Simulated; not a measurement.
# EuIn2Au: parallel and opposed starts

A self-consistent run ends on one state, which hangs on the start. Several orders of EuIn2Au are therefore started and their energies compared.

Calculated with an electronic-structure code; PBE with U = 4.8 eV on Eu f; plane-wave spin-polarised DFT, collinear, default PAW files, self-consistent single point.

Most raw output is cut from this account.

In doubt: couplings from runs with rigid moments are approximate, which bears on exchange couplings and what follows from them.

### Step 1. The starting structure

It takes space group Cmcm (No. 63, orthorhombic). Conventional cell: a = 4.681 Å, b = 11.055 Å, c = 7.535 Å, α = 90.00°, β = 90.00°, γ = 90.00°. Eu has 3 Au at 3.17 to 3.32 Å and 6 In at 3.33 to 3.51 Å nearest. Nearest to In lie 3 Au at 2.84 to 2.89 Å and 4 In at 2.98 to 3.52 Å and 3 Eu at 3.33 to 3.51 Å. Nearest to Au lie 6 In at 2.84 to 2.89 Å and 3 Eu at 3.17 to 3.32 Å. Farther neighbours are not listed.

### Step 2. Start 1: ferro ++

A self-consistent run from these starting moments shows which magnetic state they lead to.

All moments start parallel, the simplest order.

input.yaml reads:

```yaml
crystal:
  lattice:
    - [2.3405, -5.5275, 0.0]
    - [2.3405, 5.5275, 0.0]
    - [0.0, 0.0, 7.535]
  atoms:
    - { symbol: Eu, position: [0.92407, 0.07593, 0.25], spin: 7.0 }
    - { symbol: Eu, position: [0.07593, 0.92407, 0.75], spin: 7.0 }
    - { symbol: In, position: [0.63636, 0.36364, 0.05237] }
    - { symbol: In, position: [0.36364, 0.63636, 0.55237] }
    - { symbol: In, position: [0.36364, 0.63636, 0.94763] }
    - { symbol: In, position: [0.63636, 0.36364, 0.44763] }
    - { symbol: Au, position: [0.21054, 0.78946, 0.25] }
    - { symbol: Au, position: [0.78946, 0.21054, 0.75] }
magnetization:
  spin_polarized: true
kpoints:
  mp_grid: { grid: [10, 10, 6] }
hamiltonian:
  xc: pbe
  hubbard:
    sites: [{ species: Eu, l: f, u_eff: 4.8 }]
    projectors: ortho-atomic
scf:
  occupations: { method: fermi_dirac, width: 0.1 }
  lower_state_search: "off"
checkpoint:
  write: ground.run
  compress: false
  write_wavefunctions: false
  write_every: 100000
```

Launch:

```sh
$ dft run input.yaml --threads 4 --pin off --max-ram 8192MiB --backend cpu --events-out ev --progress --plain --runs-dir out
```

Elapsed: 1.8 min, on 4 threads of Intel Xeon Platinum 8259CL at 2.50GHz (Skylake/Cascade Lake), shared host; peak memory 3.2 GiB.

Site moment by atom:

```csv
atom,site moment (μB)
Eu1,6.92
Eu2,6.92
In3,0.00
In4,0.00
In5,0.00
In6,0.00
Au7,-0.01
Au8,-0.01
```

The run ends ferromagnetic, with moments up to 6.92 μB.

### Step 3. Run 2 (antiferro +−)

Now an order with opposed moments, at the same cutoff and smearing.

Edit input.yaml of step 2 so:

```diff
@@ -7,3 +7,3 @@
     - { symbol: Eu, position: [0.92407, 0.07593, 0.25], spin: 7.0 }
-    - { symbol: Eu, position: [0.07593, 0.92407, 0.75], spin: 7.0 }
+    - { symbol: Eu, position: [0.07593, 0.92407, 0.75], spin: -7.0 }
     - { symbol: In, position: [0.63636, 0.36364, 0.05237] }
```

It took 2.7 min on 4 threads; peak memory 3.3 GiB.

Site moment by atom:

```csv
atom,site moment (μB)
Eu1,6.91
Eu2,-6.91
In3,0.00
In4,0.00
In5,0.00
In6,0.00
Au7,0.00
Au8,0.00
```

The run ends antiferromagnetic, with moments up to 6.91 μB, 1.56 meV an atom above the first run in free energy.

### Step 4. Order 3, typed as antiferro q=(1/2,1/2,0) +−+−

Wavevectors q are in fractions of the reciprocal vectors of the first cell as typed.

The cell is doubled to 16 atoms to hold this order.

input.yaml, the sections that differ from step 3:

```yaml
crystal:
  lattice:
    - [4.681, -11.055, 0.0]
    - [4.681, 0.0, 0.0]
    - [0.0, 0.0, 7.535]
  atoms:
    - { symbol: Eu, position: [0.42407, 0.07593, 0.25], spin: 7.0 }
    - { symbol: Eu, position: [0.92407, 0.07593, 0.25], spin: -7.0 }
    - { symbol: Eu, position: [0.57593, 0.92407, 0.75], spin: 7.0 }
    - { symbol: Eu, position: [0.07593, 0.92407, 0.75], spin: -7.0 }
    - { symbol: In, position: [0.13636, 0.36364, 0.05237] }
    - { symbol: In, position: [0.63636, 0.36364, 0.05237] }
    - { symbol: In, position: [0.86364, 0.63636, 0.55237] }
    - { symbol: In, position: [0.36364, 0.63636, 0.55237] }
    - { symbol: In, position: [0.86364, 0.63636, 0.94763] }
    - { symbol: In, position: [0.36364, 0.63636, 0.94763] }
    - { symbol: In, position: [0.13636, 0.36364, 0.44763] }
    - { symbol: In, position: [0.63636, 0.36364, 0.44763] }
    - { symbol: Au, position: [0.71054, 0.78946, 0.25] }
    - { symbol: Au, position: [0.21054, 0.78946, 0.25] }
    - { symbol: Au, position: [0.28946, 0.21054, 0.75] }
    - { symbol: Au, position: [0.78946, 0.21054, 0.75] }
kpoints:
  mp_grid: { grid: [5, 10, 6] }
# magnetization, hamiltonian, scf, checkpoint: as in step 3
```

The job ended after 5 min (4 threads; peak memory 6.9 GiB).

Residual by cycle:

cycle, log10 residual and a bar from the least value:
```
        1        2.3 ##############################
        2        1.3 ###########################
        4        0.7 #########################
        5       -0.2 ######################
        6       -1.0 ###################
        8       -1.8 #################
        9       -2.8 ##############
       11       -3.7 ###########
       12       -4.2 #########
       13       -5.0 #######
       15       -6.8 #
       16       -7.1
```

The run was cut off at its time limit.

After 16 cycles the residual stands at 8.4e-8.

### Step 5. Order 4, typed as antiferro q=(0,0,1/2) +−+−

The density is converged from the given moments; the state reached depends on that start.

The cell is doubled to 16 atoms to hold this order.

input.yaml, the sections that differ from step 4:

```yaml
crystal:
  lattice:
    - [2.3405, -5.5275, 0.0]
    - [2.3405, 5.5275, 0.0]
    - [0.0, 0.0, 15.07]
  atoms:
    - { symbol: Eu, position: [0.92407, 0.07593, 0.125], spin: 7.0 }
    - { symbol: Eu, position: [0.92407, 0.07593, 0.625], spin: -7.0 }
    - { symbol: Eu, position: [0.07593, 0.92407, 0.375], spin: 7.0 }
    - { symbol: Eu, position: [0.07593, 0.92407, 0.875], spin: -7.0 }
    - { symbol: In, position: [0.63636, 0.36364, 0.026185] }
    - { symbol: In, position: [0.63636, 0.36364, 0.526185] }
    - { symbol: In, position: [0.36364, 0.63636, 0.276185] }
    - { symbol: In, position: [0.36364, 0.63636, 0.776185] }
    - { symbol: In, position: [0.36364, 0.63636, 0.473815] }
    - { symbol: In, position: [0.36364, 0.63636, 0.973815] }
    - { symbol: In, position: [0.63636, 0.36364, 0.223815] }
    - { symbol: In, position: [0.63636, 0.36364, 0.723815] }
    - { symbol: Au, position: [0.21054, 0.78946, 0.125] }
    - { symbol: Au, position: [0.21054, 0.78946, 0.625] }
    - { symbol: Au, position: [0.78946, 0.21054, 0.375] }
    - { symbol: Au, position: [0.78946, 0.21054, 0.875] }
kpoints:
  mp_grid: { grid: [10, 10, 3] }
# magnetization, hamiltonian, scf, checkpoint: as in step 4
```

It took 3.1 min on 4 threads; peak memory 6.7 GiB; 12 min of CPU time.

The run ends antiferromagnetic, with moments up to 6.92 μB, 0.693 meV an atom above the first run in free energy.

### Step 6. Start 5: antiferro q=(1/2,1/2,1/2) +−+−

This order needs a doubled cell of 16 atoms.

This run holds the same structure in another cell (a 6.003 → 12.005 Å, b 6.003 → 4.681 Å, c 15.070 → 9.634 Å, α 90.0 → 75.9°, β 90.0 → 51.5°, γ 134.1 → 67.1°).

input.yaml, the sections that differ from step 5:

```yaml
crystal:
  lattice:
    - [4.681, -11.055, 0.0]
    - [4.681, 0.0, 0.0]
    - [2.3405, -5.5275, 7.535]
  atoms:
    - { symbol: Eu, position: [0.29907, 0.07593, 0.25], spin: 7.0 }
    - { symbol: Eu, position: [0.79907, 0.07593, 0.25], spin: -7.0 }
    - { symbol: Eu, position: [0.20093, 0.92407, 0.75], spin: 7.0 }
    - { symbol: Eu, position: [0.70093, 0.92407, 0.75], spin: -7.0 }
    - { symbol: In, position: [0.110175, 0.36364, 0.05237] }
    - { symbol: In, position: [0.610175, 0.36364, 0.05237] }
    - { symbol: In, position: [0.587455, 0.63636, 0.55237] }
    - { symbol: In, position: [0.087455, 0.63636, 0.55237] }
    - { symbol: In, position: [0.389825, 0.63636, 0.94763] }
    - { symbol: In, position: [0.889825, 0.63636, 0.94763] }
    - { symbol: In, position: [0.912545, 0.36364, 0.44763] }
    - { symbol: In, position: [0.412545, 0.36364, 0.44763] }
    - { symbol: Au, position: [0.58554, 0.78946, 0.25] }
    - { symbol: Au, position: [0.08554, 0.78946, 0.25] }
    - { symbol: Au, position: [0.91446, 0.21054, 0.75] }
    - { symbol: Au, position: [0.41446, 0.21054, 0.75] }
kpoints:
  mp_grid: { grid: [5, 10, 10] }
# magnetization, hamiltonian, scf, checkpoint: as in step 5
```

It took 15 s on 4 threads; peak memory 3.4 GiB.

The input was rejected at the start.

The program's message: “Error: memory limit exceeded: the `cold-start seed` phase needs 8.77 GiB against the run's memory maximum of 8.00 GiB; largest carriers: wavefunctions 5.32 GiB, hubbard atomic tables 2.88 GiB, unmodel …”

The program's reason: memory limit exceeded: the `cold-start seed` phase needs 8.77 GiB against the run's memory maximum of 8.00 GiB.

### Step 7. Order 6, typed as antiferro q=(1/2,1/2,0) +−−+

The cell is doubled to 16 atoms to hold this order.

This run holds the same structure in another cell (a 6.003 → 12.005 Å, b 6.003 → 4.681 Å, c 15.070 → 7.535 Å, γ 134.1 → 67.1°).

input.yaml, the sections that differ from step 6:

```yaml
crystal:
  lattice:
    - [4.681, -11.055, 0.0]
    - [4.681, 0.0, 0.0]
    - [0.0, 0.0, 7.535]
  atoms:
    - { symbol: Eu, position: [0.42407, 0.07593, 0.25], spin: 7.0 }
    - { symbol: Eu, position: [0.92407, 0.07593, 0.25], spin: -7.0 }
    - { symbol: Eu, position: [0.57593, 0.92407, 0.75], spin: -7.0 }
    - { symbol: Eu, position: [0.07593, 0.92407, 0.75], spin: 7.0 }
    - { symbol: In, position: [0.13636, 0.36364, 0.05237] }
    - { symbol: In, position: [0.63636, 0.36364, 0.05237] }
    - { symbol: In, position: [0.86364, 0.63636, 0.55237] }
    - { symbol: In, position: [0.36364, 0.63636, 0.55237] }
    - { symbol: In, position: [0.86364, 0.63636, 0.94763] }
    - { symbol: In, position: [0.36364, 0.63636, 0.94763] }
    - { symbol: In, position: [0.13636, 0.36364, 0.44763] }
    - { symbol: In, position: [0.63636, 0.36364, 0.44763] }
    - { symbol: Au, position: [0.71054, 0.78946, 0.25] }
    - { symbol: Au, position: [0.21054, 0.78946, 0.25] }
    - { symbol: Au, position: [0.28946, 0.21054, 0.75] }
    - { symbol: Au, position: [0.78946, 0.21054, 0.75] }
kpoints:
  mp_grid: { grid: [5, 10, 6] }
# magnetization, hamiltonian, scf, checkpoint: as in step 6
```

Run time: 5 min. Hardware: 4 threads; peak memory 6.8 GiB.

Residual by cycle:

cycle, log10 residual and a bar from the least value:
```
        1        2.3 ##############################
        2        1.3 ##########################
        3        0.7 ########################
        5       -0.2 #####################
        6       -1.0 ##################
        7       -1.0 ##################
        8       -1.7 ###############
        9       -2.9 ###########
       10       -1.4 ################
       12       -4.2 ######
       13       -5.0 ###
       14       -5.8
```

The run was cut off at its time limit.

After 14 cycles the residual stands at 1.7e-6.

### Step 8. Ranking

Lowest of the starts tried; no proof of the ground state. Ranking, by row:

```csv
typed order,final state,order kept,energy over the lowest (meV an atom),energy (meV a magnetic atom),largest moment (μB),net moment (μB a cell),atoms
ferro ++,ferromagnetic,yes,0,0,6.923,14.3,8
"antiferro q=(0,0,1/2) +-+-",antiferromagnetic,yes,0.693,2.774,6.92,0,16
antiferro +-,antiferromagnetic,yes,1.562,6.248,6.915,0,8
```

### Step 9. Do the couplings give these energies?

Couplings from a run on the lowest state (rigid moments), the nearest shells, then any above a tenth of the largest J:

```csv
pair,distance (Å),mean J (meV),range within the shell (meV)
Eu–Eu,4.12,1.20,0
Eu–Eu,4.68,-0.174,0
Eu–Eu,5.87,0.102,0
Eu–Eu,6.00,0.150,0
Eu–Eu,6.24,0.216,0
Eu–Eu,7.54,-0.0644,0
Eu–Eu,8.46,0.0600,0
Eu–Eu,8.85,-0.0654,0
```

With E = −Σ J e·e over ordered pairs, summed pair by pair out to 11.43 Å, the orders cost (meV a magnetic atom):

```csv
typed order,self-consistent,from the couplings
ferro ++,0.0,0.0
"antiferro q=(0,0,1/2) +-+-",2.8,3.5
antiferro +-,6.2,7.1
```

### Step 10. Outcome

- lowest state found: ferromagnetic (typed ferro ++)
- largest site moment in that state: 6.92 μB
- net moment a cell in that state: 14.3 μB
- next state: antiferromagnetic, 2.77 meV a magnetic atom higher

What this shows: Of the runs that finished, the ferromagnetic state from the start «ferro ++» lies lowest, with moments up to 6.92 μB, 2.8 meV a magnetic atom below the next, an antiferromagnetic state. The moments on Eu change by no more than 1 % between the orders, so they keep their size. The couplings rank the orders as the self-consistent runs do; the largest miss is 0.840 meV, on an order at 6.25 meV. Not in the ranking, since the run did not finish: «antiferro q=(1/2,1/2,0) +−+−», «antiferro q=(1/2,1/2,1/2) +−+−» and «antiferro q=(1/2,1/2,0) +−−+».

Caveats: Only free energies at a smearing of 0.1 eV are compared; with states at the Fermi level the differences shift at zero width. Only 3 distinct end states were reached, which is no proof of the ground state: further patterns and wavevectors are not in the ranking. The cell is a database entry; whether it is the phase that this substance takes at low temperature was not checked, so the results belong to this structure alone. The program's own search for lower states was off in the run that this rests on. The 4f shell is half filled, so it carries no orbital moment to first order.

[Logs and program files are shortened in this print: banners, set-up blocks, solver, clock and traceback lines can be left out without a mark of their own.]

[Logs are printed without paths, hosts, clocks, repeated set-up lines and the standing remarks that a program may print on its own settings, such as how far it seeks lower states.]

[Hosts, paths, dates, database ids (printed as entryN), source tags and the programs' standing remarks are cut or masked in the printed files.]

[Where a cell is said to come from a database of computed structures, the database is the Materials Project.]
